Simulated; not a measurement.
# P_Mg in MgF2 (P4_2/mnm), charge +2, part 2 of 2

Aim: the structure, spin and electronic states of P_Mg in MgF2 (P4_2/mnm) with charge +2. The model is a cell of 72 host atoms with 1 Mg taken out and 1 P put in.

Plane-wave PAW DFT, PBEsol; relaxation and single points of a defect supercell at fixed charge in a uniform background.

So far: The starting structure; Geometry, PBEsol.

## Step 3: Single point

Level of this step: plane-wave PAW DFT, PBEsol; single point of a charged defect supercell on the structure relaxed with PBEsol; PAW set soft_1.

The relaxed structure is kept and the sampling changed to a 2×2×2 shifted mesh. This run also reports how far each state near the gap is spread, and the spin density at the nuclei.

The sampling is now a 2×2×2 shifted mesh.

qp2_M1.point/input.yaml

```yaml
crystal:
  checkpoint: "../qp2_M1.relax_smeared.run"
  host: checkpoint
total_charge: 2
basis:
  ecutwfc: 420
  xc_grid: 2
hamiltonian:
  xc: pbesol
  pseudopotentials: { kind: paw, paw: { folder: soft_1 }, xc_functional: pbe }
kpoints:
  mp_grid: { grid: [2, 2, 2], shift: [0.5, 0.5, 0.5] }
magnetization:
  spin_polarized: true
  initial_magnetization: 1
  spin_locking: { lock_magnetization: hard }
scf:
  occupations: { method: fermi_dirac, width: 0.01 }
  max_iter: 60
output:
  forces: true
  eigenvalues: true
  charged_corrections:
    epsilon: [2.03, 2.03, 2.06]
    static_epsilon: [5.73, 5.73, 4.84]
    defect_position: [0.5, 0.5, 0.666667]
  eigenstates: { localisation: true }
  populations: true
  efg: {}
  band_densities: [{ bands: [v1, v1] }, { bands: [c1, c1] }]
  write_density: true
  write_potential: true
  volumetric_format: npy
  elf: true
checkpoint:
  read: "../qp2_M1.relax_smeared.run"
  write: "../qp2_M1.point.run"
  compress: false
  write_wavefunctions: false
  write_every: 100000
```

On the command line:

```
> dft run input.yaml --threads 4 --pin off --max-ram 15073MiB --backend cpu --events-out ev --progress --plain --runs-dir out
```

Numbers of over 12 decimals in the logs are rounded to 6 here.

The program printed:

```text
[...]
crystal.checkpoint: the structure is that of <dir>, a `relax` run, at its step 12: its result, under pbesol at a charge of 2 e; 72 atoms read, 0 with a starting moment; crystal.structure_sha256 for this input is
[...]
Crystal: 72 atoms, lattice volume = 791.292 Å³
Basis set: ecut = 420 eV, 15483 PW (Γ), exchange–correlation on 128×128×128 points (8 copies of the dense FFT grid, shifted against one another)
Bands: 357, of which v1, the nominal top of the filled ones, is band 285 counted from 1 (284 counted from 0)
Symmetry: 1 space group operations
[...]
k-points: 4 of 8 (time reversal used)
[...]
Stability of the state it starts from, as read at its close in the collinear treatment: not read negative (Ritz values of 1 − χ₀K, real part plus size of imaginary part, from 1.0 to 1.2, by its mixing steps under no symmetry); [...]
Starting moments: Σ|m| = 1 μB on 72 of 72 sites; this step starts from the density that it was given
[...]
iter 1 solved again at ethr=9.15e-8 eV; its pass at ethr=3.10e-3 eV (dr2=5.21e-4 eV) is discarded
[...]
SCF iter   4: F=-83262.487997 eV  HF=-83262.487997 eV  |F-HF|=4.22e-10  |Δ(HF+E_count)|=  1.75e-10  Δρ=4.29e-7 (↑4.29e-7 ↓4.23e-7)  dr2=1.80e-9  dr2_m=4.20e-10  M=1.000 μB ∫|m|=1.046 μB  ethr=3.15e-12  ⟨swp⟩=7.0  Hψ=14800  notcnv=0
SCF 1 converged in 4 iterations: F = -83262.487997 eV  dr2 = 1.80e-9
[...]
SCF converged after 4 iterations
Magnetization: 1.0000 μB (285.0000 up, 284.0000 down)
Absolute magnetization: 1.0473 μB (∫|ρ↑−ρ↓|, with the PAW one-centre terms)
[...]
Per-site moments (μB) at R_I (Å): [(1.0347363338700085e-5, 0.818823), (2.776115961800159e-6, 0.813141), (0.000298338, 0.810203), [... 69 left out ...]
Free energy (F): -83262.487997 eV
[...]
Internal energy: -83262.487997 eV  (E = F + TS)
E sigma→0 (E₀):  -83262.487997 eV
Fermi energy:    5.407813 (↑ 7.339310, ↓ 4.058144) eV
[...]
--- Forces (eV/Å), atoms counted from 1 ---
  atom   1  Mg     0.00043131     0.00139176     0.00103931
  atom   2  Mg     0.00049410    -0.00088348    -0.00018982
  [... 12 atoms left out ...]
  atom  15  F      0.00002179    -0.00210642     0.00027240
  [... 12 atoms left out ...]
  atom  28  F      0.00870525    -0.00922892    -0.00003536
  [... 5 atoms left out ...]
  atom  34  F      0.00722700    -0.00742580     0.00173927
  [... 13 atoms left out ...]
  atom  48  F     -0.00099721     0.00093472    -0.00148814
  [... 2 atoms left out ...]
  atom  51  F      0.00029716    -0.00068178    -0.00023092
  [... 2 atoms left out ...]
  atom  54  F     -0.00061418     0.00053148     0.00046286
  [... 1 atom left out ...]
  atom  56  Mg    -0.00205776     0.00297687    -0.00888896
  [... 5 atoms left out ...]
  atom  62  Mg    -0.00161880     0.00263494     0.00833468
  [... 5 atoms left out ...]
  atom  68  P     -0.01708412     0.01718043     0.00036204
  [... 2 atoms left out ...]
  atom  71  F      0.00064110    -0.00104265     0.00072402
  [... 1 atom left out ...]
  max |Σ_I F_I| component: 1.28e-5 eV/Å
--- PAW observables at the nuclei: V_zz in 10²¹ V/m², potentials from the cell's mean, atoms counted from 1 ---
  [... 28 lines on atoms farther from the defect left out ...]
  atom  15  F  V_zz =   +16.530472   η = 0.2727   by run symmetry: allowed
            electrostatic potential = -733.489936 V   contact ρ = 3117.583097 e/Å³   contact ρ_s (e/Å³): all electrons +1.085721, valence +1.297097
  [... 24 lines on atoms farther from the defect left out ...]
  atom  28  F  V_zz =   +17.766382   η = 0.2758   by run symmetry: allowed
[...]
atom  34  F  V_zz =   +17.761581   η = 0.2756   by run symmetry: allowed
[...]
atom  48  F  V_zz =   +10.560414   η = 0.7193   by run symmetry: allowed
[...]
atom  51  F  V_zz =    -4.633791   η = 0.3249   by run symmetry: allowed
[...]
atom  54  F  V_zz =   +10.530014   η = 0.7215   by run symmetry: allowed
[...]
atom  56  Mg V_zz =    +1.564647   η = 0.4927   by run symmetry: allowed
[...]
atom  62  Mg V_zz =    +1.561669   η = 0.4974   by run symmetry: allowed
[...]
atom  68  P  V_zz =    -3.805837   η = 0.2347   by run symmetry: allowed
[...]
atom  71  F  V_zz =   +16.510163   η = 0.2739   by run symmetry: allowed
[...]
F Makov-Payne    = n/a  (the rows are of the electrons' constant alone; dft place-levels tells what screens the charge)
[...]
--- Band table (eV; the first three rows and the last of 8) ---
[...]
[... further k-points left out ...]
--- Löwdin populations: 72 sites ---
  site symbol       q [e]    m [muB]
     0     Mg      8.3403    -0.0000
     1     Mg      8.3385     0.0000
  [... 12 atoms left out ...]
    14      F      7.4840     0.0728
  [... 12 atoms left out ...]
    27      F      7.4436     0.0265
  [... 5 atoms left out ...]
    33      F      7.4436     0.0267
  [... 13 atoms left out ...]
    47      F      7.5734     0.1088
  [... 2 atoms left out ...]
    50      F      7.7737     0.0006
  [... 2 atoms left out ...]
    53      F      7.5740     0.1089
  [... 1 atom left out ...]
    55     Mg      8.3379     0.0037
  [... 5 atoms left out ...]
    61     Mg      8.3379     0.0037
  [... 5 atoms left out ...]
    67      P      3.1737     0.5237
  [... 2 atoms left out ...]
    70      F      7.4844     0.0731
  [... 1 atom left out ...]
  spilling = 0.004487 (of n_electrons = 569.000000)
--- Band densities, each state counted as filled ---
  window                                       electrons  max residual (eV)  cut levels
  bands: [v1, v1]                    1.000000 + 1.000000             4.0e-4           0
  bands: [c1, c1]                    1.000000 + 1.000000             1.1e-4           0
```

Elapsed: 3.3 min, on 4 threads of Arm Neoverse V1, shared host; peak memory 5.3 GiB.

Under PBEsol at a 2×2×2 shifted mesh the largest force component on this structure is 0.02 eV/Å.

From eigenstates.tsv, first k-point; energies on the run's zero. The participation number counts the atoms that a state is spread over, of 72; bands count from 0.

```tsv
spin	band	energy (eV)	occupation	participation	largest share on	share
down	278	2.000	1.00	25.0	F47	0.06
down	279	2.006	1.00	12.8	F24	0.24
down	280	2.067	1.00	28.2	F51	0.06
down	281	2.080	1.00	18.5	F60	0.12
down	282	2.120	1.00	17.2	F58	0.10
down	283	2.272	1.00	30.5	F40	0.06
down	284	5.841	0.00	5.2	P68	0.36
down	285	9.782	0.00	65.4	P68	0.03
down	286	10.529	0.00	21.6	P68	0.16
down	287	10.599	0.00	19.2	P68	0.18
down	288	11.053	0.00	23.6	P68	0.16
up	279	2.005	1.00	12.4	F24	0.24
up	280	2.065	1.00	28.3	F51	0.06
up	281	2.080	1.00	18.0	F60	0.12
up	282	2.118	1.00	17.1	F58	0.10
up	283	2.270	1.00	30.4	F40	0.06
up	284	4.975	1.00	5.1	P68	0.36
up	285	9.704	0.00	53.6	P68	0.06
up	286	10.288	0.00	9.8	P68	0.27
up	287	10.330	0.00	10.9	P68	0.26
up	288	10.781	0.00	9.8	P68	0.28
up	289	11.151	0.00	52.6	P68	0.05
```

Under PBEsol at the first k-point of a 2×2×2 shifted mesh, the highest filled state is spin up, spread over 5 of 72 atoms, and the lowest empty one, 0.87 eV above it, is spin down, spread over 5 of 72 atoms.

Löwdin populations of the atoms near the centre, and their excess over far atoms of the same element, which can also hold differences between inequivalent host sites (the log counts sites from 0):

```tsv
atom	distance from the centre (Å)	electrons	excess
P68	0.03	3.174	-
F34	1.65	7.444	-0.329
F28	1.65	7.444	-0.329
F71	1.76	7.484	-0.289
F15	1.76	7.484	-0.289
F54	1.99	7.574	-0.199
F48	2.00	7.573	-0.200
Mg56	3.14	8.338	-0.002
```

The largest moments in the atoms' spheres: P68 0.20, F54 0.12, F48 0.12, F71 0.08, F15 0.08, F34 0.03 μB.

Contact couplings A = (2/3) μ0 ge μB gN μN ρs / (2S h), for each element's most abundant magnetic isotope:

```tsv
atom	isotope	distance from the centre (Å)	contact spin density (e/Å³)	A (MHz)
P68	31P	0.03	29.1	7809.1
F54	19F	1.99	1.39	867.5
F48	19F	2.00	1.39	867.5
F71	19F	1.76	1.09	679.0
F15	19F	1.76	1.09	676.9
F34	19F	1.65	0.469	292.2
F28	19F	1.65	0.466	290.8
F69	19F	4.50	0.0185	11.5
F17	19F	4.51	0.0184	11.5
F42	19F	4.78	0.0153	9.5
```

Spin density in the ab plane at fractional z = 0.667, through the centre, with atoms of Mg and F and P within 0.45 Å of it.

Ten even steps from '0' (0.00 e/Å³) to '9' (0.32 e/Å³), each cell a mean:
```
00000000000000000000000000
00000000000000000000000000
00000000000000000000000000
00000000000000000000000000
00000000000000000000000000
00000000000000000000000000
00000000000000000000000000
00000000000000002300000000
00000000000000027200000000
00000000000000027200000000
00000000000001100000000000
00000000000001441000000000
00000000000024972000000000
00000000001037851000000000
00000000139113310000000000
00000000234000000000000000
00000000000000000000000000
00000000000000000000000000
00000000000000000000000000
00000000000000000000000000
00000000000000000000000000
00000000000000000000000000
00000000000000000000000000
00000000000000000000000000
```
Columns run along a (9.3 Å), rows up along b (9.3 Å). Atoms in or near the plane, at fractional coordinates: Mg at (0.00, 0.00), F at (0.36, 0.37), F at (0.16, 0.16), Mg at (0.00, 0.50), F at (0.35, 0.85), F at (0.15, 0.65), Mg at (0.50, 0.00), F at (0.84, 0.35), F at (0.65, 0.15), P at (0.50, 0.50), F at (0.84, 0.84), F at (0.63, 0.63).

ELF in the ab plane at fractional z = 0.667, through the centre, with atoms of Mg and F and P within 0.45 Å of it. It is the smooth field of the valence electrons, not physical close to the nuclei.

Ten even steps from '_' (0.01) to '@' (0.84), each cell a mean:
```
----__________..----....------__________..--::__..--
..__________::**%%%%##......__________::**%%%%**....
____________==%%@@%%@@##..____________==@@@@%%@@**..
____________++@@%%**@@%%--__________..**@@####@@%%::
____________--##@@@@@@##::____________==%%%%%%@@##::
____--++++::..--**##**--______..::..__..++##%%**--__
__--##@@@@##--__..::..______--##%%##--__..::::..____
__++@@%%##@@##::__________..**@@@@@@##--____________
__++@@%%##@@##::__________..**%%**%%@@++____________
__::##@@@@%%++..______..::--**%%%%@@%%==____________
--::..++**++::______..--::::**##****++..________..--
..--____..__________::--____==##--..____________::::
::--__________..--====++::::##@@==______::----....--
::__________..++%%%%%%####%%@@%%--____::**%%%%**::..
____________::##@@####%%++++**--______==@@@@%%@@##..
____________..##@@%%%%%%--....________++@@####@@%%--
______________--##@@@@##::____________--##@@@@@@##::
____--++**==..__::++++::______--++++::..--**##**--__
__--##@@@@%%++..____________==%%@@@@##--__..::..____
__++@@%%##@@%%--__________..**@@%%##@@##..__________
__++@@%%##@@%%::____________++@@%%##@@##::__________
__..**@@@@%%**..____________..##@@@@%%++..__________
--::..==**++::________..----::..++**++::________..--
..--__________________::::..--__________________--::
```
Columns run along a (9.3 Å), rows up along b (9.3 Å). Atoms in or near the plane, at fractional coordinates: Mg at (0.00, 0.00), F at (0.36, 0.37), F at (0.16, 0.16), Mg at (0.00, 0.50), F at (0.35, 0.85), F at (0.15, 0.65), Mg at (0.50, 0.00), F at (0.84, 0.35), F at (0.65, 0.15), P at (0.50, 0.50), F at (0.84, 0.84), F at (0.63, 0.63).

Valence density in the ab plane at fractional z = 0.667, through the centre, with atoms of Mg and F and P within 0.45 Å of it. It is the smooth field of the valence electrons, not physical close to the nuclei.

Ten steps, logarithmic in the rise over the least value, from '_' (0 e/Å³) to '@' (22 e/Å³), each cell a mean:
```
%%++..____________....--##%%**..______________..--##
::..__________..----::..::--..__________..----::..::
____________..--**##++::..____________..--**##++::__
____________..==##%%**--______________..++%%%%**::__
____________..--****++::______________..--****++::__
______..........::--::__________________..----::____
____::==++--..________________::--::..______________
__..==##%%**::______________::++##**--..____________
__..==##%%**::____________..--**%%##==..____________
....--++++==..______....::::--++##**--..____________
##==..::::..________..::::::--------..__________::**
@@##..______________..::....::::..______________==@@
%%**..__________..::::::::..::::..________......--%%
==..__________..==++++----::::::________..--==--..--
______________::**%%##==::......______..--**##++::__
______________::**%%##==..____________..==##%%**--__
______________..--++==::______________..--****==::__
______..::..____......__________..........::::::____
____::==++==::________________::==++--..____________
__..==##%%**--..____________..==##%%**::____________
__..==##%%**--______________..==##%%**::____________
....::==++--..__________......--++++--..__________..
##==........__________::**##==........__________::**
@@##..________________==@@@@##..________________++@@
```
Columns run along a (9.3 Å), rows up along b (9.3 Å). Atoms in or near the plane, at fractional coordinates: Mg at (0.00, 0.00), F at (0.36, 0.37), F at (0.16, 0.16), Mg at (0.00, 0.50), F at (0.35, 0.85), F at (0.15, 0.65), Mg at (0.50, 0.00), F at (0.84, 0.35), F at (0.65, 0.15), P at (0.50, 0.50), F at (0.84, 0.84), F at (0.63, 0.63).

From the caveats of place-levels on the PBEsol run of this state at a 2×2×2 shifted mesh, each cut to its opening words:

- charge +2 (1 μB): it parts from the run at its places by a charge that spreads by about 2.2 Å along one vector (1.6 Å or more is wide), by its potential at epsilon [2.03, 2.03, [...]
- charge +2 (1 μB): its alignment with the host at atomic sites is doubtful: the mean over the far sites moves by +0.1366 eV from their farther parts to their nearer, more than [...]
- charge +2 (1 μB): its displacements don't fall off away from the defect: farther atoms stand 0.03 Å off the host's places
- charge +2 (1 μB): flagged: stability check not made

## Step 4: Summary of results

| Item | Value |
| --- | --- |
| charge | +2 |
| total moment | 1.00 μB, locked in the input |
| energy gained in the first finished relaxation of this state as set up | 3.17 eV, from the randomly displaced start |
| largest displacement from the ideal sites | 0.36 Å |
| neighbours of P68 | F 1.67, F 1.67, F 1.76, F 1.76, F 1.98, F 1.98 Å |
| correction by place-levels, image charge and alignment (PBEsol) | 1.55 eV |
| move of P68 off its site | 0.03 Å |
| highest filled state at the first k-point | spin up, spread over 5 of 72 atoms |
| lowest empty state at the first k-point | 0.87 eV above it, spin down, spread over 5 of 72 atoms |
| largest moment in an atom's sphere | 0.20 μB on P68 |
| largest contact hyperfine coupling | 7809 MHz (31P, P68) |

In words: At charge +2 the cell relaxes by 3.17 eV from its start (a figure that depends in part on that start) in its first finished relaxation; after the last one (PBEsol) atoms stand up to 0.36 Å from the ideal sites; at the first k-point the highest filled state is spread over 5 of 72 atoms and the lowest empty one lies 0.87 eV above it. place-levels (PBEsol) holds charge +2 at 1 μB, and puts (+2/+1) at 1.44 eV above the valence top, with a gap of 6.89 eV. The energy fell by 3.170 eV from the randomly displaced start; against the sites as typed, F34 ends farthest off, by 0.36 Å, once the mean shift is taken out. Against a neutral run at the same places, place-levels reads the difference in charge as wide (2.23 Å where it is widest against the cell, wide from 1.59 Å); the carrier so read can be that of either run. Fixed occupations did not converge here, and a width of 0.01 eV did. Keep in mind: PBEsol makes the gap too small and tends to spread out bound carriers.

[Logs are printed without paths, hosts, clocks, repeated set-up lines and the standing remarks that a program may print on its own settings, such as how far it seeks lower states.]

[Hosts, paths, dates, database ids (printed as entryN), source tags and the programs' standing remarks are cut or masked in the printed files.]

[A defect's name tells the site on which it was built; relaxed atoms can leave that site.]

[For some hosts the program warned that the k-mesh of the response run may be too coarse for force constants and the static dielectric constant; such warnings are not shown here.]
